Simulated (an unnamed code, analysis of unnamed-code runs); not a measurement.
# La2O3 (P-3m1): V_La, q = 0

One charge state (0) of a vacancy in La2O3 (P-3m1), run in a cell of 90 host atoms with 1 La taken out.

Main program and level: unnamed code; plane-wave PAW DFT, PBE; relaxation and single points of a defect supercell.

## Step 1: The starting structure

The cell holds 89 atoms: 35 La and 54 O. Cell: a = 11.822 Å, b = 11.822 Å, c = 12.376 Å, α = 90.0°, β = 90.0°, γ = 120.0°. It derives from La2O3 (space group P-3m1). Nearest the centre at fractional (0.556, 0.444, 0.376): O34 at 2.37 Å, O73 at 2.37 Å, O43 at 2.37 Å, O42 at 2.46 Å, O79 at 2.74 Å, O89 at 2.74 Å, O49 at 2.74 Å, O47 at 3.73 Å.

Coordinates:

```xyz
89
Lattice="11.8217 0.0000 0.0000 -5.9109 10.2379 0.0000 0.0000 0.0000 12.3757" Properties=species:S:1:pos:R:3 pbc="T T T"
La    1.9703    1.1375    4.6572
La    0.0000    2.2751    1.5307
O     1.9703    1.1375    2.1948
O     0.0000    2.2751    3.9931
O     0.0000    0.0000    0.0000
La    1.9703    1.1375   10.8450
La    0.0000    2.2751    7.7186
O     1.9703    1.1375    8.3826
O     0.0000    2.2751   10.1810
O     0.0000    0.0000    6.1879
La    0.0000    4.5502    4.6572
La   -1.9703    5.6877    1.5307
O     0.0000    4.5502    2.1948
O    -1.9703    5.6877    3.9931
O    -1.9703    3.4126    0.0000
La    0.0000    4.5502   10.8450
La   -1.9703    5.6877    7.7186
O     0.0000    4.5502    8.3826
O    -1.9703    5.6877   10.1810
O    -1.9703    3.4126    6.1879
La   -1.9703    7.9628    4.6572
La   -3.9406    9.1004    1.5307
O    -1.9703    7.9628    2.1948
O    -3.9406    9.1004    3.9931
O    -3.9406    6.8253    0.0000
La   -1.9703    7.9628   10.8450
La   -3.9406    9.1004    7.7186
O    -1.9703    7.9628    8.3826
O    -3.9406    9.1004   10.1810
O    -3.9406    6.8253    6.1879
La    5.9109    1.1375    4.6572
La    3.9406    2.2751    1.5307
O     5.9109    1.1375    2.1948
O     3.9406    2.2751    3.9931
O     3.9406    0.0000    0.0000
La    5.9109    1.1375   10.8450
La    3.9406    2.2751    7.7186
O     5.9109    1.1375    8.3826
O     3.9406    2.2751   10.1810
O     3.9406    0.0000    6.1879
La    1.9703    5.6877    1.5307
O     3.9406    4.5502    2.1948
O     1.9703    5.6877    3.9931
O     1.9703    3.4126    0.0000
La    3.9406    4.5502   10.8450
La    1.9703    5.6877    7.7186
O     3.9406    4.5502    8.3826
O     1.9703    5.6877   10.1810
O     1.9703    3.4126    6.1879
La    1.9703    7.9628    4.6572
La    0.0000    9.1004    1.5307
O     1.9703    7.9628    2.1948
O     0.0000    9.1004    3.9931
O     0.0000    6.8253    0.0000
La    1.9703    7.9628   10.8450
La    0.0000    9.1004    7.7186
O     1.9703    7.9628    8.3826
O     0.0000    9.1004   10.1810
O     0.0000    6.8253    6.1879
La    9.8514    1.1375    4.6572
La    7.8811    2.2751    1.5307
O     9.8514    1.1375    2.1948
O     7.8811    2.2751    3.9931
O     7.8811    0.0000    0.0000
La    9.8514    1.1375   10.8450
La    7.8811    2.2751    7.7186
O     9.8514    1.1375    8.3826
O     7.8811    2.2751   10.1810
O     7.8811    0.0000    6.1879
La    7.8811    4.5502    4.6572
La    5.9109    5.6877    1.5307
O     7.8811    4.5502    2.1948
O     5.9109    5.6877    3.9931
O     5.9109    3.4126    0.0000
La    7.8811    4.5502   10.8450
La    5.9109    5.6877    7.7186
O     7.8811    4.5502    8.3826
O     5.9109    5.6877   10.1810
O     5.9109    3.4126    6.1879
La    5.9109    7.9628    4.6572
La    3.9406    9.1004    1.5307
O     5.9109    7.9628    2.1948
O     3.9406    9.1004    3.9931
O     3.9406    6.8253    0.0000
La    5.9109    7.9628   10.8450
La    3.9406    9.1004    7.7186
O     5.9109    7.9628    8.3826
O     3.9406    9.1004   10.1810
O     3.9406    6.8253    6.1879
```

Screening for the image-charge correction: ε∞ = (4.91, 4.91, 4.84), ε0 = (26.30, 26.30, 27.07), from a response run on this crystal (DFPT, PBEsol) at that run's own cell.

The cell's shortest repeat is 11.8 Å.

Spin is on, and the cell's moment is fixed at 1 μB.

## Step 2: Geometry, PBE

Each atom starts 0.05 Å or so off its site in a random direction: a symmetric start keeps its symmetry, and would miss off-centre moves and Jahn–Teller distortions. Forces are taken at the zone centre alone. The electron count is odd, so at least one spin is unpaired; this run locks the moment at 1 μB.

q0_M1.relax_smeared/input.yaml

```yaml
crystal:
  lattice:
    - [3.94057268, -3.0e-08, 0.0]
    - [-1.97028632, 3.41263606, 0.0]
    - [0.0, 0.0, 6.1878595]
  atoms:
    - { symbol: La, position: [0.66666667, 0.33333333, 0.75262921] }
    - { symbol: La, position: [0.33333333, 0.66666667, 0.24737079] }
    - { symbol: O, position: [0.66666667, 0.33333333, 0.35468773] }
    - { symbol: O, position: [0.33333333, 0.66666667, 0.64531227] }
    - { symbol: O, position: [0.0, 0.0, 0.0] }
  supercell: [3, 3, 2]
  defects: [{ vacancy: 40 }]
basis:
  ecutwfc: 420
  xc_grid: 2
hamiltonian:
  xc: pbe
  pseudopotentials: { kind: paw, paw: { folder: soft_1 } }
kpoints:
  mp_grid: { grid: [1, 1, 1] }
magnetization:
  spin_polarized: true
  initial_magnetization: 1
  spin_locking: { lock_magnetization: hard }
scf:
  occupations: { method: fermi_dirac, width: 0.01 }
  max_iter: 80
output:
  forces: true
  charged_corrections: { epsilon: [4.91, 4.91, 4.84], static_epsilon: [26.3, 26.3, 27.07] }
relax:
  f_tol: 0.01
  max_steps: 80
  random_displacement: { amplitude: 0.05, seed: 3941 }
checkpoint:
  write: "../q0_M1.relax_smeared.run"
  compress: false
  write_wavefunctions: true
  write_every: 100000
```

On the command line:

```console
dft run input.yaml --threads 4 --pin off --max-ram 11304MiB --backend cpu --events-out ev --progress --plain --runs-dir out
```

Numbers of over 12 decimals in the logs are rounded to 6 here.

Log:

```text
[... repeated set-up lines and file paths are left out, and long positions are rounded to six places ...]
Engine: dft, aarch64-unknown-linux-gnu
Pseudopotentials: kind: paw
Pseudopotential: La, paw, valence charge 11, recommended cutoff 420 eV (normal), soft_1/La.paw
Pseudopotential: O, paw, valence charge 6, recommended cutoff 420 eV (normal), soft_1/O.paw
Functional definition: PBE
  parameter kappa = 0.804
  parameter beta = 0.066725
  exchange = pbe_x(kappa = kappa, mu = beta*pi^2/3)
  correlation = pbe_c(beta = beta)
Crystal: 89 atoms, lattice volume = 1497.829 Å³
Basis set: ecut = 420 eV, 29333 PW (Γ), exchange–correlation on 160×160×180 points (8 copies of the dense FFT grid, shifted against one another)
Bands: 444, of which v1, the nominal top of the filled ones, is band 355 counted from 1 (354 counted from 0)
Symmetry: 1 space group operations
k-points: 1
Non-local potential: La, projectors of the file, l = 0: 3, l = 1: 2, l = 2: 2, l = 3: 3
Non-local potential: O, projectors of the file, l = 0: 2, l = 1: 2, l = 2: 1
PAW form: soft (Blöchl's): semilocal exchange-correlation on the pseudo side does not see the compensation charge
PAW one-centre angular grid: La, 590 points (default); XC on 64 Gauss nodes
PAW one-centre angular grid: O, 110 points (default); XC on 64 Gauss nodes
Initial density: superposition of atomic densities (chi_scale 0.1, normalization cell, long waves kept (reshape's long-wave potential 0.40 eV rms))
Starting moments: Σ|m| = 1 μB on 89 of 89 sites
Initial wavefunctions: pseudopotential atomic-orbital guess
Functional: x = pbe(κ = 0.804, μ = 0.219515), c = pbe(β = 0.066725)
SCF iter   1: F=—  HF=-249574.858897 eV  |F-HF|=—  |Δ(HF+E_count)|=         —  Δρ=3.91e-2 (↑3.67e-2 ↓3.91e-2)  dr2=1.16e2  dr2_m=1.47e-1  M=1.000 μB ∫|m|=1.081 μB  β_m=0.30  ethr=3.10e-3  ⟨swp⟩=6.0  Hψ=3628  notcnv=0  defer=2
preconditioner: auto → Resta (q_TF=auto, 2.409 Å⁻¹)  ε∞=5.6  [insulator: Δε(μ)=0.093 eV  Ē_g=11.263 eV  σ=0.010 eV  W_gap=0.98  n_scr=362 (ndim 8)  ℏωp=24.3 eV  f_vac=0.002  D(μ)=2.33/eV (n_scr^D=2)  ε∞_Penn≈5.6]
spin=Collinear: Resta preconditioning applied to the charge; magnetization (m = ρ↑ − ρ↓) channel mixes plain (no charge-response kernel on spin).
SCF iter   2: F=—  HF=-249561.691219 eV  |F-HF|=—  |Δ(HF+E_count)|=    1.32e1  Δρ=1.94e-2 (↑1.70e-2 ↓1.94e-2)  dr2=2.74e1  dr2_m=1.75e-1  M=1.000 μB ∫|m|=1.102 μB  β_m=0.33  ethr=3.10e-3  ⟨swp⟩=5.0  Hψ=1805  notcnv=0  defer=152
SCF iter   3: F=—  HF=-249561.587251 eV  |F-HF|=—  |Δ(HF+E_count)|=   1.04e-1  Δρ=2.25e-2 (↑1.67e-2 ↓2.25e-2)  dr2=3.41e1  dr2_m=2.87e-1  M=1.000 μB ∫|m|=1.147 μB  β_m=0.35  ethr=3.10e-3  ⟨swp⟩=6.0  Hψ=1637  notcnv=0  defer=154
SCF iter   4: F=—  HF=-249561.285183 eV  |F-HF|=—  |Δ(HF+E_count)|=   3.02e-1  Δρ=1.89e-2 (↑1.73e-2 ↓1.89e-2)  dr2=3.07e1  dr2_m=1.20e-1  M=1.000 μB ∫|m|=1.120 μB  β_m=0.36  ethr=3.10e-3  ⟨swp⟩=4.5  Hψ=1443  notcnv=0  defer=159
SCF iter   5: F=—  HF=-249563.080902 eV  |F-HF|=—  |Δ(HF+E_count)|=    1.80e0  Δρ=2.08e-2 (↑1.74e-2 ↓2.08e-2)  dr2=2.90e1  dr2_m=1.06e-1  M=1.000 μB ∫|m|=1.223 μB  β_m=0.28  ethr=3.10e-3  ⟨swp⟩=5.0  Hψ=1573  notcnv=0  defer=159
SCF iter   6: F=—  HF=-249561.359831 eV  |F-HF|=—  |Δ(HF+E_count)|=    1.72e0  Δρ=1.73e-2 (↑1.37e-2 ↓1.73e-2)  dr2=2.09e1  dr2_m=1.94e-1  M=1.000 μB ∫|m|=1.366 μB  β_m=0.23  ethr=3.10e-3  ⟨swp⟩=4.0  Hψ=1415  notcnv=0  defer=162
SCF iter   7: F=—  HF=-249560.662178 eV  |F-HF|=—  |Δ(HF+E_count)|=   6.98e-1  Δρ=1.18e-2 (↑1.03e-2 ↓1.18e-2)  dr2=1.01e1  dr2_m=6.45e-2  M=1.000 μB ∫|m|=1.277 μB  β_m=0.30  ethr=2.95e-3  ⟨swp⟩=2.5  Hψ=743  notcnv=0  defer=162
SCF iter   8: F=—  HF=-249559.983244 eV  |F-HF|=—  |Δ(HF+E_count)|=   6.79e-1  Δρ=7.16e-3 (↑5.16e-3 ↓7.16e-3)  dr2=3.26e0  dr2_m=5.22e-2  M=1.000 μB ∫|m|=1.390 μB  β_m=0.42  ethr=1.43e-3  ⟨swp⟩=3.5  Hψ=1119  notcnv=0  defer=166
SCF iter   9: F=—  HF=-249560.067513 eV  |F-HF|=—  |Δ(HF+E_count)|=   8.43e-2  Δρ=1.02e-2 (↑5.91e-3 ↓1.02e-2)  dr2=4.99e0  dr2_m=2.02e-1  M=1.000 μB ∫|m|=1.627 μB  β_m=0.38  ethr=4.60e-4  ⟨swp⟩=4.5  Hψ=779  notcnv=0  defer=166
SCF iter  10: F=—  HF=-249560.222007 eV  |F-HF|=—  |Δ(HF+E_count)|=   1.54e-1  Δρ=9.83e-3 (↑8.98e-3 ↓9.83e-3)  dr2=5.30e0  dr2_m=2.76e-1  M=1.000 μB ∫|m|=1.954 μB  β_m=0.31  ethr=4.60e-4  ⟨swp⟩=3.5  Hψ=788  notcnv=0  defer=166
SCF iter  11: F=—  HF=-249560.051649 eV  |F-HF|=—  |Δ(HF+E_count)|=   1.70e-1  Δρ=4.64e-3 (↑3.73e-3 ↓4.64e-3)  dr2=6.20e-1  dr2_m=1.28e-1  M=1.000 μB ∫|m|=2.134 μB  β_m=0.44  ethr=4.60e-4  ⟨swp⟩=3.0  Hψ=1089  notcnv=0  defer=166
SCF iter  12: F=—  HF=-249560.202081 eV  |F-HF|=—  |Δ(HF+E_count)|=   1.50e-1  Δρ=6.93e-3 (↑6.93e-3 ↓6.09e-3)  dr2=2.27e0  dr2_m=2.41e-1  M=1.000 μB ∫|m|=2.430 μB  β_m=0.17  ethr=8.74e-5  ⟨swp⟩=4.0  Hψ=1334  notcnv=0  defer=166  recentre
SCF iter  13: F=—  HF=-249560.121034 eV  |F-HF|=—  |Δ(HF+E_count)|=   8.10e-2  Δρ=5.64e-3 (↑4.31e-3 ↓5.64e-3)  dr2=8.89e-1  dr2_m=1.96e-1  M=1.000 μB ∫|m|=2.484 μB  β_m=0.19  ethr=8.74e-5  ⟨swp⟩=4.0  Hψ=1329  notcnv=0  defer=166
SCF iter  14: F=—  HF=-249560.245382 eV  |F-HF|=—  |Δ(HF+E_count)|=   1.24e-1  Δρ=5.66e-3 (↑5.66e-3 ↓5.23e-3)  dr2=1.26e0  dr2_m=2.18e-1  M=1.000 μB ∫|m|=2.790 μB  β_m=0.29  ethr=8.74e-5  ⟨swp⟩=3.5  Hψ=1621  notcnv=0  defer=166
SCF iter  15: F=—  HF=-249560.305038 eV  |F-HF|=—  |Δ(HF+E_count)|=   5.97e-2  Δρ=5.62e-3 (↑3.79e-3 ↓5.62e-3)  dr2=1.58e0  dr2_m=7.11e-2  M=1.000 μB ∫|m|=2.905 μB  β_m=0.23  ethr=8.74e-5  ⟨swp⟩=5.5  Hψ=1335  notcnv=0  defer=166
SCF iter  16: F=—  HF=-249560.233600 eV  |F-HF|=—  |Δ(HF+E_count)|=   7.14e-2  Δρ=3.83e-3 (↑1.41e-3 ↓3.83e-3)  dr2=4.11e-1  dr2_m=5.51e-2  M=1.000 μB ∫|m|=2.920 μB  β_m=0.22  ethr=8.74e-5  ⟨swp⟩=3.0  Hψ=909  notcnv=0  defer=166
SCF iter  17: F=—  HF=-249560.228915 eV  |F-HF|=—  |Δ(HF+E_count)|=   4.68e-3  Δρ=1.42e-3 (↑9.28e-4 ↓1.42e-3)  dr2=3.82e-2  dr2_m=1.19e-2  M=1.000 μB ∫|m|=2.839 μB  β_m=0.25  ethr=5.79e-5  ⟨swp⟩=2.5  Hψ=734  notcnv=0  defer=166
SCF iter  18: F=—  HF=-249560.230657 eV  |F-HF|=—  |Δ(HF+E_count)|=   1.74e-3  Δρ=1.29e-3 (↑7.77e-4 ↓1.29e-3)  dr2=2.92e-2  dr2_m=1.02e-2  M=1.000 μB ∫|m|=2.821 μB  β_m=0.63  ethr=5.38e-6  ⟨swp⟩=2.0  Hψ=740  notcnv=0  defer=166
SCF iter  19: F=—  HF=-249560.239743 eV  |F-HF|=—  |Δ(HF+E_count)|=   9.09e-3  Δρ=1.82e-3 (↑1.44e-3 ↓1.82e-3)  dr2=1.22e-1  dr2_m=1.68e-2  M=1.000 μB ∫|m|=2.795 μB  β_m=0.53  ethr=4.12e-6  ⟨swp⟩=5.0  Hψ=1337  notcnv=0  defer=166  recentre
SCF iter  20: F=—  HF=-249560.238575 eV  |F-HF|=—  |Δ(HF+E_count)|=   1.17e-3  Δρ=1.15e-3 (↑4.67e-4 ↓1.15e-3)  dr2=3.76e-2  dr2_m=4.24e-3  M=1.000 μB ∫|m|=2.810 μB  β_m=0.40  ethr=4.12e-6  ⟨swp⟩=4.0  Hψ=1334  notcnv=0  defer=166
[...]
SCF iter   2: F=—  HF=-249562.606851 eV  |F-HF|=—  |Δ(HF+E_count)|=   1.84e-5  Δρ=2.31e-4 (↑2.06e-4 ↓2.31e-4)  dr2=2.68e-3  dr2_m=2.33e-4  M=1.000 μB ∫|m|=2.774 μB  β_m=0.30  ethr=2.08e-7  ⟨swp⟩=2.0  Hψ=1176  notcnv=0  defer=160
SCF iter   3: F=—  HF=-249562.606791 eV  |F-HF|=—  |Δ(HF+E_count)|=   5.98e-5  Δρ=1.45e-4 (↑1.23e-4 ↓1.45e-4)  dr2=1.15e-3  dr2_m=9.36e-5  M=1.000 μB ∫|m|=2.765 μB  β_m=0.27  ethr=2.08e-7  ⟨swp⟩=2.0  Hψ=1079  notcnv=0  defer=160
SCF iter   4: F=—  HF=-249562.606775 eV  |F-HF|=—  |Δ(HF+E_count)|=   1.58e-5  Δρ=7.32e-5 (↑6.79e-5 ↓7.32e-5)  dr2=2.50e-4  dr2_m=2.44e-5  M=1.000 μB ∫|m|=2.766 μB  β_m=0.25  ethr=1.62e-7  ⟨swp⟩=1.0  Hψ=728  notcnv=0  defer=160
SCF iter   5: F=—  HF=-249562.606776 eV  |F-HF|=—  |Δ(HF+E_count)|=   7.30e-7  Δρ=2.63e-5 (↑2.63e-5 ↓2.25e-5)  dr2=2.75e-5  dr2_m=2.89e-6  M=1.000 μB ∫|m|=2.768 μB  β_m=0.24  ethr=3.52e-8  ⟨swp⟩=2.0  Hψ=1053  notcnv=0  defer=160
SCF iter   6: F=—  HF=-249562.607911 eV  |F-HF|=—  |Δ(HF+E_count)|=   1.13e-3  Δρ=2.03e-5 (↑1.06e-5 ↓2.03e-5)  dr2=1.28e-5  dr2_m=1.47e-6  M=1.000 μB ∫|m|=2.768 μB  β_m=0.23  ethr=3.88e-9  ⟨swp⟩=2.0  Hψ=1298  notcnv=0  defer=160
SCF iter   7: F=—  HF=-249562.607911 eV  |F-HF|=—  |Δ(HF+E_count)|=   5.23e-8  Δρ=8.45e-6 (↑7.55e-6 ↓8.45e-6)  dr2=3.21e-6  dr2_m=3.04e-7  M=1.000 μB ∫|m|=2.768 μB  β_m=0.37  ethr=1.81e-9  ⟨swp⟩=1.0  Hψ=728  notcnv=0  defer=160
SCF iter   8: F=—  HF=-249562.607911 eV  |F-HF|=—  |Δ(HF+E_count)|=   2.76e-7  Δρ=5.19e-6 (↑3.37e-6 ↓5.19e-6)  dr2=1.08e-6  dr2_m=7.22e-8  M=1.000 μB ∫|m|=2.768 μB  β_m=0.34  ethr=4.53e-10  ⟨swp⟩=2.0  Hψ=1325  notcnv=0  defer=160
SCF iter   9: F=—  HF=-249562.607911 eV  |F-HF|=—  |Δ(HF+E_count)|=   6.33e-8  Δρ=4.11e-6 (↑1.93e-6 ↓4.11e-6)  dr2=4.83e-7  dr2_m=5.41e-8  M=1.000 μB ∫|m|=2.768 μB  β_m=0.30  ethr=1.53e-10  ⟨swp⟩=2.0  Hψ=1102  notcnv=0  defer=160
SCF iter  10: F=—  HF=-249562.607911 eV  |F-HF|=—  |Δ(HF+E_count)|=   7.86e-9  Δρ=1.80e-6 (↑1.22e-6 ↓1.80e-6)  dr2=1.09e-7  dr2_m=1.03e-8  M=1.000 μB ∫|m|=2.768 μB  β_m=0.33  ethr=6.82e-11  ⟨swp⟩=2.0  Hψ=840  notcnv=0  defer=160
iter 11 did not close the SCF: its close was put off for a magnetic moment that had not settled (scf_convergence_deferred on its scf_iter line)
SCF iter  11: F=-249562.607911 eV  HF=-249562.607911 eV  |F-HF|=2.01e-8  |Δ(HF+E_count)|=   2.19e-8  Δρ=1.18e-6 (↑1.01e-6 ↓1.18e-6)  dr2=6.17e-8  dr2_m=5.69e-9  M=1.000 μB ∫|m|=2.768 μB  β_m=0.44  ethr=1.41e-11  ⟨swp⟩=3.0  Hψ=1987  notcnv=0
SCF iter  12: F=—  HF=-249562.607911 eV  |F-HF|=—  |Δ(HF+E_count)|=   2.44e-8  Δρ=1.82e-6 (↑1.22e-6 ↓1.82e-6)  dr2=1.64e-7  dr2_m=1.22e-8  M=1.000 μB ∫|m|=2.768 μB  β_m=0.31  ethr=8.70e-12  ⟨swp⟩=2.0  Hψ=1301  notcnv=0  defer=160  recentre
iter 13 did not close the SCF: its close was put off for a magnetic moment that had not settled (scf_convergence_deferred on its scf_iter line)
SCF iter  13: F=-249562.607911 eV  HF=-249562.607911 eV  |F-HF|=1.93e-8  |Δ(HF+E_count)|=   9.37e-9  Δρ=8.65e-7 (↑6.03e-7 ↓8.65e-7)  dr2=3.45e-8  dr2_m=2.79e-9  M=1.000 μB ∫|m|=2.768 μB  β_m=0.28  ethr=8.70e-12  ⟨swp⟩=1.5  Hψ=1943  notcnv=0
SCF iter  14: F=-249562.607911 eV  HF=-249562.607911 eV  |F-HF|=5.24e-10  |Δ(HF+E_count)|=   5.12e-9  Δρ=2.46e-7 (↑2.46e-7 ↓1.75e-7)  dr2=2.55e-9  dr2_m=1.91e-10  M=1.000 μB ∫|m|=2.768 μB  ethr=4.87e-12  ⟨swp⟩=1.0  Hψ=1624  notcnv=0
SCF 11 converged in 14 iterations: F = -249562.607911 eV  dr2 = 2.55e-9
relax step  11: F+E_penalty+E_count = -249562.60791132 eV  Δ(F+E_penalty+E_count) = -1.590e-4 eV  max|allowed force component| = 6.191e-3 eV/Å  Δτ_max = 0.0061 Å  (14 SCF iters, accepted)
NSCF: frozen V_eff on 1 k-points
the band table was solved once a step of the walk had ended and its energy, with any forces and stress, was formed, with the checks that follow a solve (4765 applications of the Hamiltonian). They found nothing against the state; [...]
SCF converged after 14 iterations
Stability checked in part: among states of this total moment the steps that led to this state did not find it unstable. No probe was made; neither looks for a lower state of another moment (fixed_total_moment; see scf.lower_state_search)
Magnetization: 1.0000 μB (355.0000 up, 354.0000 down)
Absolute magnetization: 2.7989 μB (∫|ρ↑−ρ↓|, with the PAW one-centre terms)
Spin contamination: 0.9796 ħ² per cell (⟨S²⟩ above its minimum at these occupations)
Per-site moments (μB) at R_I (Å): [(0.00215066, 0.947937), (-0.00161288, 0.971444), (0.00093462, 0.968245), [... 86 left out ...]
Free energy (F): -249562.607911 eV
Harris-Foulkes:  -249562.607911 eV  (|F-HF|=5.24e-10)
Internal energy: -249562.606528 eV  (E = F + TS)
E sigma→0 (E₀):  -249562.607219 eV
Entropy (-TS):   -0.001384 eV (-0.016 meV/atom)
Fermi energy:    9.021924 (↑ 9.015811, ↓ 9.024603) eV
--- Per-component energies (eV) ---
  E_band       = -565.342844
  E_kinetic    = 15653.416202
  E_local      = -28854.005648  (includes V_loc(G=0)·N_el)
  E_nonlocal   = 5876.707051
  E_hartree    = 10861.887396
  E_xc         = -8924.073202
  E_vxc        = -10081.216878  (∫ρ·V_xc dr)
  E_paw        = -198358.710097  (= ΣΔE_a)
  E_vpaw       = -4884.059549  (= ΣTr[D̂ρ^β])
  E_aug_tail   = 0.040701  (compensation charges beyond the density's cutoff)
  E_ewald      = -45817.868930
  E_smearing   = -0.001384  (= −TS)
  E_closure    = 0.000000  (closes the sum)
  Σ components = -249562.607911   (vs F -249562.607911, Δ=0.00e0)
--- Forces (eV/Å), atoms counted from 1 ---
  atom   1  La     0.00188670     0.00285565    -0.00226926
  atom   2  La    -0.00078181    -0.00027477    -0.00074576
  [... 31 atoms left out ...]
  atom  34  O     -0.00039583    -0.00009436     0.00005393
  [... 2 atoms left out ...]
  atom  37  La    -0.00061428    -0.00079390    -0.00016857
  [... 4 atoms left out ...]
  atom  42  O     -0.00069167    -0.00070872     0.00295764
  atom  43  O     -0.00070470     0.00035475     0.00037414
  [... 3 atoms left out ...]
  atom  47  O      0.00000669     0.00015720    -0.00082120
  [... 1 atom left out ...]
  atom  49  O     -0.00066626    -0.00064473     0.00176234
  [... 23 atoms left out ...]
  atom  73  O      0.00026120     0.00025967     0.00062415
  [... 2 atoms left out ...]
  atom  76  La     0.00149541    -0.00012322     0.00024805
  [... 2 atoms left out ...]
  atom  79  O      0.00087392    -0.00111778     0.00271688
  [... 9 atoms left out ...]
  atom  89  O      0.00034916     0.00104805     0.00244340
  max |Σ_I F_I| component: 3.46e-5 eV/Å
--- Band table (eV) ---
  k-point 0 ↑: bands = ["-20.8235", "-20.7679", "-20.7198", "-20.7180", [... 436 left out ...] "14.2235", "14.2381", "14.2412", "14.2413"]
  k-point 0 ↓: bands = ["-20.8233", "-20.7678", "-20.7196", "-20.7185", [... 436 left out ...] "14.2238", "14.2383", "14.2414", "14.2423"]
--- Relaxed structure (11 steps of the walk, 11 accepted, 0 SCFs on fresh bases) ---
  F+E_penalty+E_count = -249562.60791132 eV   max|allowed force component| = 6.191e-3 eV/Å
  atoms:
    - { symbol: La, position: [0.225967, 0.114880, 0.375562] }
    - { symbol: La, position: [0.108564, 0.221105, 0.121749] }
    [... 31 atoms left out ...]
    - { symbol: O, position: [0.438037, 0.209645, 0.315676] }
    [... 2 atoms left out ...]
    - { symbol: La, position: [0.444854, 0.223474, 0.622252] }
    [... 4 atoms left out ...]
    - { symbol: O, position: [0.555197, 0.444421, 0.096451] }
    - { symbol: O, position: [0.438040, 0.562026, 0.315678] }
    [... 3 atoms left out ...]
    - { symbol: O, position: [0.555404, 0.444531, 0.671755] }
    [... 1 atom left out ...]
    - { symbol: O, position: [0.304316, 0.318997, 0.510473] }
    [... 23 atoms left out ...]
    - { symbol: O, position: [0.790142, 0.561898, 0.315881] }
    [... 2 atoms left out ...]
    - { symbol: La, position: [0.776483, 0.555078, 0.622320] }
    [... 2 atoms left out ...]
    - { symbol: O, position: [0.681178, 0.318999, 0.510588] }
    [... 9 atoms left out ...]
    - { symbol: O, position: [0.681128, 0.695826, 0.510599] }
```

Wall time 14 min (4 threads of Arm Neoverse V1, shared host); peak memory 4 GiB; 55 min of CPU time.

(Part 1 of 2 ends here.)

[Logs are printed without paths, hosts, clocks, repeated set-up lines and the standing remarks that a program may print on its own settings, such as how far it seeks lower states.]

[Hosts, paths, dates, database ids (printed as entryN), source tags and the programs' standing remarks are cut or masked in the printed files.]

[A defect's name tells the site on which it was built; relaxed atoms can leave that site.]

[For some hosts the program warned that the k-mesh of the response run may be too coarse for force constants and the static dielectric constant; such warnings are not shown here.]
